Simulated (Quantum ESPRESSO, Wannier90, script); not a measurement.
# TB2J couplings of CoO against self-consistent energies, part 2 of 2

How well do couplings taken about one state of CoO predict the energy of another order?

Quantum ESPRESSO, Wannier90 and TB2J; PBE, plane waves, collinear spins.

So far. Step 2 (Self-consistent run): The run ends ferromagnetic, in the typed pattern.

### Step 8. Order with parallel moments +

Level of this step: PBE plane-wave DFT, collinear spins, PseudoDojo norm-conserving scalar-relativistic potentials (Quantum ESPRESSO).

Each order is converged on its own, with no rigid moments, to test what the couplings predict.

order.in

```
&control
  calculation = 'scf', prefix = 'w', outdir = './tmp', pseudo_dir = './pseudo'
/
&system
  ibrav = 0, nat = 2, ntyp = 2
  ecutwfc = 82
  occupations = 'smearing', smearing = 'fd', degauss = 0.003675
  nspin = 2
  starting_magnetization(1) = 0.265
/
&electrons
  conv_thr = 1e-07, mixing_beta = 0.25, mixing_mode = 'local-TF', electron_maxstep = 100
/
CELL_PARAMETERS angstrom
 0.00000000 2.13150000 2.13150000
 2.13150000 0.00000000 2.13150000
 2.13150000 2.13150000 0.00000000
ATOMIC_SPECIES
 Co 1.0 Co.upf
 O 1.0 O.upf
ATOMIC_POSITIONS crystal
 Co 0.00000000 0.00000000 0.00000000
 O 0.50000000 0.50000000 0.50000000
K_POINTS automatic
 12 12 12 0 0 0
```

Command:

```bash
> OMP_NUM_THREADS=1 mpirun -n 4 pw.x -nk 4 -in order.in > order.out
```

The program printed:

```text
[excerpt: banner, timings and solver notes left out]
[banner, memory and clock lines left out]
     bravais-lattice index     =            0
     lattice parameter (alat)  =       5.6964  a.u.
     unit-cell volume          =     130.7021 (a.u.)^3
     number of atoms/cell      =            2
     number of atomic types    =            2
     number of electrons       =        23.00
[...]
xc contribution           =     -64.46563028 Ry
     ewald contribution        =    -212.56286172 Ry
     total magnetization       =     2.99 Bohr mag/cell
     absolute magnetization    =     3.01 Bohr mag/cell
     convergence has been achieved in  17 iterations
     XML data file, charge density, pseudopotentials, collected wavefunctions
                                        0.00s GPU  (    1838 calls)
                                        0.00s GPU  (    1838 calls)
[key lines of the parts left out:]
!    total energy              =    -339.06478171 Ry
the Fermi energy is    14.1297 ev
```

Wall time 18 s (4 MPI ranks of Intel Xeon Platinum 8488C (Sapphire Rapids), shared host).

The typed signs were kept, and the largest moment is 2.54 μB.

### Step 9. Order antiferro q=(0,0,1/2) +−

The next order is run with the same settings on a mesh of roughly like spacing.

order.in

```
&control
  calculation = 'scf', prefix = 'w', outdir = './tmp', pseudo_dir = './pseudo'
/
&system
  ibrav = 0, nat = 4, ntyp = 3
  ecutwfc = 82
  occupations = 'smearing', smearing = 'fd', degauss = 0.003675
  nspin = 2
  starting_magnetization(1) = 0.265
  starting_magnetization(2) = -0.265
/
&electrons
  conv_thr = 1e-07, mixing_beta = 0.25, mixing_mode = 'local-TF', electron_maxstep = 100
/
CELL_PARAMETERS angstrom
 0.00000000 2.13150000 2.13150000
 2.13150000 0.00000000 2.13150000
 4.26300000 4.26300000 0.00000000
ATOMIC_SPECIES
 Co1 1.0 Co.upf
 Co2 1.0 Co.upf
 O 1.0 O.upf
ATOMIC_POSITIONS crystal
 Co1 0.00000000 0.00000000 0.00000000
 Co2 0.00000000 0.00000000 0.50000000
 O 0.50000000 0.50000000 0.25000000
 O 0.50000000 0.50000000 0.75000000
K_POINTS automatic
 12 12 6 0 0 0
```

The program printed:

```text
[excerpt: banner, timings and solver notes left out]
[banner, memory and clock lines left out]
     bravais-lattice index     =            0
     lattice parameter (alat)  =       5.6964  a.u.
     unit-cell volume          =     261.4042 (a.u.)^3
     number of atoms/cell      =            4
     number of atomic types    =            3
     number of electrons       =        46.00
[...]
xc contribution           =    -128.88818717 Ry
     ewald contribution        =    -425.12572344 Ry
     total magnetization       =     0.00 Bohr mag/cell
     absolute magnetization    =     5.17 Bohr mag/cell
     convergence has been achieved in  18 iterations
     XML data file, charge density, pseudopotentials, collected wavefunctions
                                        0.00s GPU  (    2561 calls)
                                        0.00s GPU  (    2561 calls)
[key lines of the parts left out:]
!    total energy              =    -678.14836628 Ry
the Fermi energy is    14.1102 ev
```

It took 94 s on 4 MPI ranks; 6.3 min of CPU time.

The typed signs were kept, and the largest moment is 2.40 μB.

### Step 10. Order antiferro q=(0,1/2,1/2) +−

The next order is run with the same settings on a mesh of roughly like spacing.

This run holds the same structure in another cell (b 3.014 → 6.029 Å, c 6.029 → 5.221 Å, α 60.0 → 30.0°, β 60.0 → 54.7°).

order.in, as its differences from that of step 9:

```diff
@@ -16,4 +16,4 @@
  0.00000000 2.13150000 2.13150000
- 2.13150000 0.00000000 2.13150000
- 4.26300000 4.26300000 0.00000000
+ 4.26300000 0.00000000 4.26300000
+ 4.26300000 2.13150000 2.13150000
 ATOMIC_SPECIES
@@ -24,6 +24,6 @@
  Co1 0.00000000 0.00000000 0.00000000
- Co2 0.00000000 0.00000000 0.50000000
- O 0.50000000 0.50000000 0.25000000
- O 0.50000000 0.50000000 0.75000000
+ Co2 0.00000000 0.50000000 0.00000000
+ O 0.50000000 0.00000000 0.50000000
+ O 0.50000000 0.50000000 0.50000000
 K_POINTS automatic
- 12 12 6 0 0 0
+ 12 12 12 0 0 0
```

The program printed:

```text
[excerpt: banner, timings and solver notes left out]
[banner, memory and clock lines left out]
     bravais-lattice index     =            0
     lattice parameter (alat)  =       5.6964  a.u.
     unit-cell volume          =     261.4042 (a.u.)^3
     number of atoms/cell      =            4
     number of atomic types    =            3
     number of electrons       =        46.00
[...]
xc contribution           =    -128.91253769 Ry
     ewald contribution        =    -425.12572344 Ry
     total magnetization       =    -0.00 Bohr mag/cell
     absolute magnetization    =     5.22 Bohr mag/cell
     convergence has been achieved in  15 iterations
     XML data file, charge density, pseudopotentials, collected wavefunctions
                                        0.00s GPU  (    4475 calls)
                                        0.00s GPU  (    4475 calls)
[key lines of the parts left out:]
!    total energy              =    -678.11768035 Ry
the Fermi energy is    14.0760 ev
```

The job ended after 4.1 min (4 MPI ranks).

The typed signs were kept, and the largest moment is 2.36 μB.

### Step 11. The test

With E = −Σ J e·e over ordered pairs, the couplings give each order's energy by summing J times the product of the signs. Wavevectors q are fractions of the reciprocal vectors of the primitive cell. Both columns are counted from the first order, in meV a magnetic atom.

```
                     order  largest moment (μB)  self-consistent  from the couplings
                   ferro +                 2.54              0.0                 0.0
  antiferro q=(0,0,1/2) +−                 2.40           -127.9              -221.0
antiferro q=(0,1/2,1/2) +−                 2.36             80.8                46.5
```

### Step 12. Outcome

- energy of antiferro q=(0,0,1/2) +− above the first order: -127.9 meV self-consistent, -221.0 meV from the couplings
- energy of antiferro q=(0,1/2,1/2) +− above the first order: 80.8 meV self-consistent, 46.5 meV from the couplings

What this shows: For antiferro q=(0,0,1/2) +− the couplings predict -221.0 meV and the self-consistent runs give -127.9 meV, a ratio of 1.73. For antiferro q=(0,1/2,1/2) +− the couplings predict 46.5 meV and the self-consistent runs give 80.8 meV, a ratio of 0.58. Of the orders run, antiferro q=(0,0,1/2) +− lies lowest. The couplings were taken on one mesh alone. The couplings reach to 8.0 Å, describe small rotations about one state, and rest on the on-site splitting alone; TB2J also has known faults with misplaced Wannier centres. Other orders than these were not tried.

[Logs and program files are shortened in this print: banners, set-up blocks, solver, clock and traceback lines can be left out without a mark of their own.]

[Logs are printed without paths, hosts, clocks, repeated set-up lines and the standing remarks that a program may print on its own settings, such as how far it seeks lower states.]

[Hosts, paths, dates, database ids (printed as entryN), source tags and the programs' standing remarks are cut or masked in the printed files.]

[Where a cell is said to come from a database of computed structures, the database is the Materials Project.]

[Lattice constants of own cells that a recipe calls measured were typed without a cited source.]

[This study's Quantum ESPRESSO runs used version 7.5.]
